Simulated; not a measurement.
## FeH2SO (model structure): what the settings do to the optical spectrum

Settings are changed, step by step, from a base run on FeH2SO (model structure). The cell was made here by substitution or stacking, whether or not such a phase is known.

Method: DFT, PBE+U, plane-wave PAW, default files, scalar-relativistic, independent-particle optical response without local fields.

Report form: the programs' logs are mostly left out.

## (1) The starting structure

The cell holds 5 atoms: 1 Fe, 1 S, 1 O and 2 H. Cell: a = 3.667 Å, b = 3.667 Å, c = 32.556 Å, α = 90.0°, β = 90.0°, γ = 59.8°. The O of the upper face replaced by S in a single layer of FeH2O2. Vacuum lies along c. The height across the vacuum is the one that the program set for its solve, not the one typed.

The relaxation below was cut short; later steps start from its lowest step, where forces are still under 0.25 eV/Å.

## (2) Relaxation

The structure was built or cut out here, so it is relaxed before any spectrum is computed.

This step: DFT, PBE+U, plane-wave PAW, default files, scalar-relativistic, relaxation.

File input.yaml:

```yaml
crystal:
  lattice:
    - [3.66701486, 0.0, 0.0]
    - [1.84329725, 3.17005572, 0.0]
    - [0.0, 0.0, 19.952505]
  atoms:
    - { symbol: Fe, position: [0.31805326, 0.33294726, 0.5], spin: 3.0 }
    - { symbol: S, position: [0.0, 0.0, 0.5576449] }
    - { symbol: O, position: [0.65100051, 0.65100051, 0.4423551] }
    - { symbol: H, position: [0.08579636, 0.91255936, 0.60971219] }
    - { symbol: H, position: [0.73844115, 0.56520415, 0.39028781] }
  periodic: [true, true, false]
magnetization:
  spin_polarized: true
kpoints:
  mp_grid: { grid: [8, 8, 1] }
scf:
  occupations: { method: fermi_dirac, width: 0.05 }
hamiltonian:
  xc: pbe
  pseudopotentials: { kind: paw }
  hubbard: [{ species: Fe, l: d, u_eff: 5.3 }]
output:
  forces: true
  stress: true
relax:
  f_tol: 0.02
  max_steps: 50
  cell: {}
```

Started as:

```sh
$ dft run input.yaml --threads 4 --pin off --max-ram 8192MiB --backend cpu --events-out ev --progress --plain --runs-dir out
```

Wall time 12 min (4 threads of Intel Xeon 6975P-C (Granite Rapids), shared host); peak memory 1.4 GiB.

With the open boundary the program solves in a cell lengthened to 32.6 Å along the normal; volumes below are of that cell.

The program's message: “Error: variable-cell relaxation did not converge after 51 `relax_step` rows, as none of its last 4 fresh-basis SCF(s) at a relaxed cell met both thresholds with a finite energy. The last misses `relax …”

## (3) Spectrum

With the density converged, the vertical transitions are summed over the zone.

This step: DFT, PBE+U, plane-wave PAW, default files, scalar-relativistic, independent-particle optical response without local fields.

File input.yaml:

```yaml
crystal:
  lattice:
    - [3.5329770802, -0.7648375477, 0.0]
    - [1.1147348591, 3.8712205316, 0.0]
    - [0.0, 0.0, 32.5561320781]
  atoms:
    - { symbol: Fe, position: [0.1144060241, 0.530721124, 0.3022003295], spin: 3.0 }
    - { symbol: S, position: [0.0554769945, 0.0309075787, 0.3434832755] }
    - { symbol: O, position: [0.6100189193, 0.531030353, 0.2723952821] }
    - { symbol: H, position: [0.3917767581, 1.0121850224, 0.3623329881] }
    - { symbol: H, position: [0.6216125841, 0.3568672019, 0.2517499424] }
  periodic: [true, true, false]
magnetization:
  spin_polarized: true
kpoints:
  mp_grid: { grid: [7, 7, 1] }
scf:
  occupations: { method: gaussian, width: 0.02 }
hamiltonian:
  xc: pbe
  pseudopotentials: { kind: paw }
  hubbard: [{ species: Fe, l: d, u_eff: 5.3 }]
output:
  optics:
    e_range: [0, 15]
    de: 0.05
    sigma: 0.1
    nscf_kmesh: { grid: [10, 10, 1] }
    bands: { spectra_wanted_up_to: 15 }
```

Wall time 2.9 min (4 threads); peak memory 3.7 GiB.

Read-outs, printed or worked out from the files:

```
magnetization                                         : 4.000 μB
absolute magnetization                                : 4.021 μB
site moments                                          : 3.357, 0.007903, 0.02543, 0.003679, 0.002852 μB
static polarisability along x                         : 1.087 Å
onset (0.5 % absorbance, or the direct gap if higher) : 4.035 eV
strongest absorbance peak                             : 10.61 eV
peak absorbance                                       : 9.696 %
least direct gap on the mesh                          : 2.815 eV
bands summed                                          : 91
spectra valid up to                                   : 20.00 eV
program's estimate of the k-sum error in Im epsilon   : 0.05 %
electrons in the f-sum                                : 14.19
```

The absorbance of the free sheet has structure finer than the step of the table below, so its rows give means over 0.5 eV, whole bins alone (the curve runs from 0 to 15 eV). Peaks (eV: height): E ∥ x 6.25: 6.80, 7.70: 8.04, 9.15: 8.44, 10.60: 9.69; E ∥ y 4.50: 3.90, 5.45: 6.07, 6.30: 6.23, 8.50: 8.15, 9.50: 7.88, 10.60: 6.74.

The absorbance of the free sheet by photon energy; means over each step:

```
photon energy (eV)  E ∥ x (%)  E ∥ y (%)
               2.0          0          0
               2.5    0.00196    0.00360
               3.0      0.190      0.234
               3.5      0.382      0.325
               4.0      0.651      0.780
               4.5       1.80       3.45
               5.0       2.84       3.38
               5.5       4.78       5.34
               6.0       6.33       5.47
               6.5       5.83       5.54
               7.0       6.51       5.63
               7.5       7.17       6.42
               8.0       6.85       6.80
               8.5       6.36       7.55
               9.0       7.52       6.38
               9.5       7.93       7.49
              10.0       8.46       5.76
              10.5       9.22       6.20
              11.0       8.85       6.01
              11.5       7.08       6.02
              12.0       5.77       5.59
              12.5       4.81       5.31
              13.0       3.88       4.75
              13.5       3.31       4.41
              14.0       3.23       4.04
              14.5       3.07       3.93
```

## (4) Functional PBEsol

Another local or semilocal functional on the same cell shows how much of the result is the choice of functional.

This step: DFT, PBEsol+U, plane-wave PAW, default files, scalar-relativistic, independent-particle optical response without local fields.

input.yaml: that of step 3 with these lines changed.

```diff
@@ -19,3 +19,3 @@
 hamiltonian:
-  xc: pbe
+  xc: pbesol
   pseudopotentials: { kind: paw }
```

Wall time 2.9 min (4 threads); peak memory 3.6 GiB.

This step gave:

- absolute magnetization: 4.020 μB
- site moments: 3.350, 0.007657, 0.02506, 0.003610, 0.002755 μB
- static polarisability along x: 1.118 Å
- onset (0.5 % absorbance, or the direct gap if higher): 3.953 eV
- strongest absorbance peak: 10.58 eV
- peak absorbance: 9.529 %
- least direct gap on the mesh: 2.829 eV
- spectra valid up to: 20.02 eV
- program's estimate of the k-sum error in Im epsilon: 0.06 %
- electrons in the f-sum: 14.25

The absorbance of the free sheet, E ∥ x has structure finer than the step of the table below, so its rows give means over 0.5 eV, whole bins alone (the curve runs from 0 to 15 eV). Peaks (eV: height): base run 6.25: 6.80, 7.70: 8.04, 9.15: 8.44, 10.60: 9.69; functional PBEsol 5.80: 6.63, 7.65: 8.39, 10.60: 9.50.

The runs together, line E ∥ x. The absorbance of the free sheet, E ∥ x by photon energy; means over each step:

```
photon energy (eV)  base run (%)  functional PBEsol (%)
               2.0             0                      0
               2.5       0.00196                0.00153
               3.0         0.190                  0.202
               3.5         0.382                  0.418
               4.0         0.651                  0.804
               4.5          1.80                   1.84
               5.0          2.84                   3.21
               5.5          4.78                   5.24
               6.0          6.33                   6.47
               6.5          5.83                   5.74
               7.0          6.51                   6.77
               7.5          7.17                   7.66
               8.0          6.85                   6.98
               8.5          6.36                   6.56
               9.0          7.52                   7.47
               9.5          7.93                   8.01
              10.0          8.46                   8.55
              10.5          9.22                   9.13
              11.0          8.85                   8.51
              11.5          7.08                   6.76
              12.0          5.77                   5.56
              12.5          4.81                   4.65
              13.0          3.88                   3.79
              13.5          3.31                   3.29
              14.0          3.23                   3.21
              14.5          3.07                   3.06
```

The static polarisability goes from 1.09 to 1.12 Å, the least direct gap goes from 2.81 to 2.83 eV, the onset goes from 4.04 to 3.95 eV and the strongest peak stays at 10.6 eV, at about the same cost.

## (5) What came out

```
static polarisability along x                         : 1.09 Å
onset (0.5 % absorbance, or the direct gap if higher) : 4.04 eV
strongest absorbance peak                             : 10.6 eV
peak absorbance                                       : 9.70 %
```

The static polarisability moves in “functional PBEsol” (+3 %). The absorbance passes 0.5 % only at 4.04 eV, 1.22 eV above the least direct gap: the lowest transitions are weak or forbidden for this polarisation, or few states take part. Excitons and phonon-assisted transitions are missing, and so are local fields. In the base run ε includes the program's bounded estimate of what the bands above those summed add. The magnetic state comes from one start and need not be the lowest. In the base run the cell is 32.6 Å high, and the in-plane polarisability is (ε − 1) times that height over 4π; a run in another cell uses its own height.

[Logs are printed without paths, hosts, clocks, repeated set-up lines and the standing remarks that a program may print on its own settings, such as how far it seeks lower states.]

[Hosts, paths, dates, database ids (printed as entryN), source tags and the programs' standing remarks are cut or masked in the printed files.]
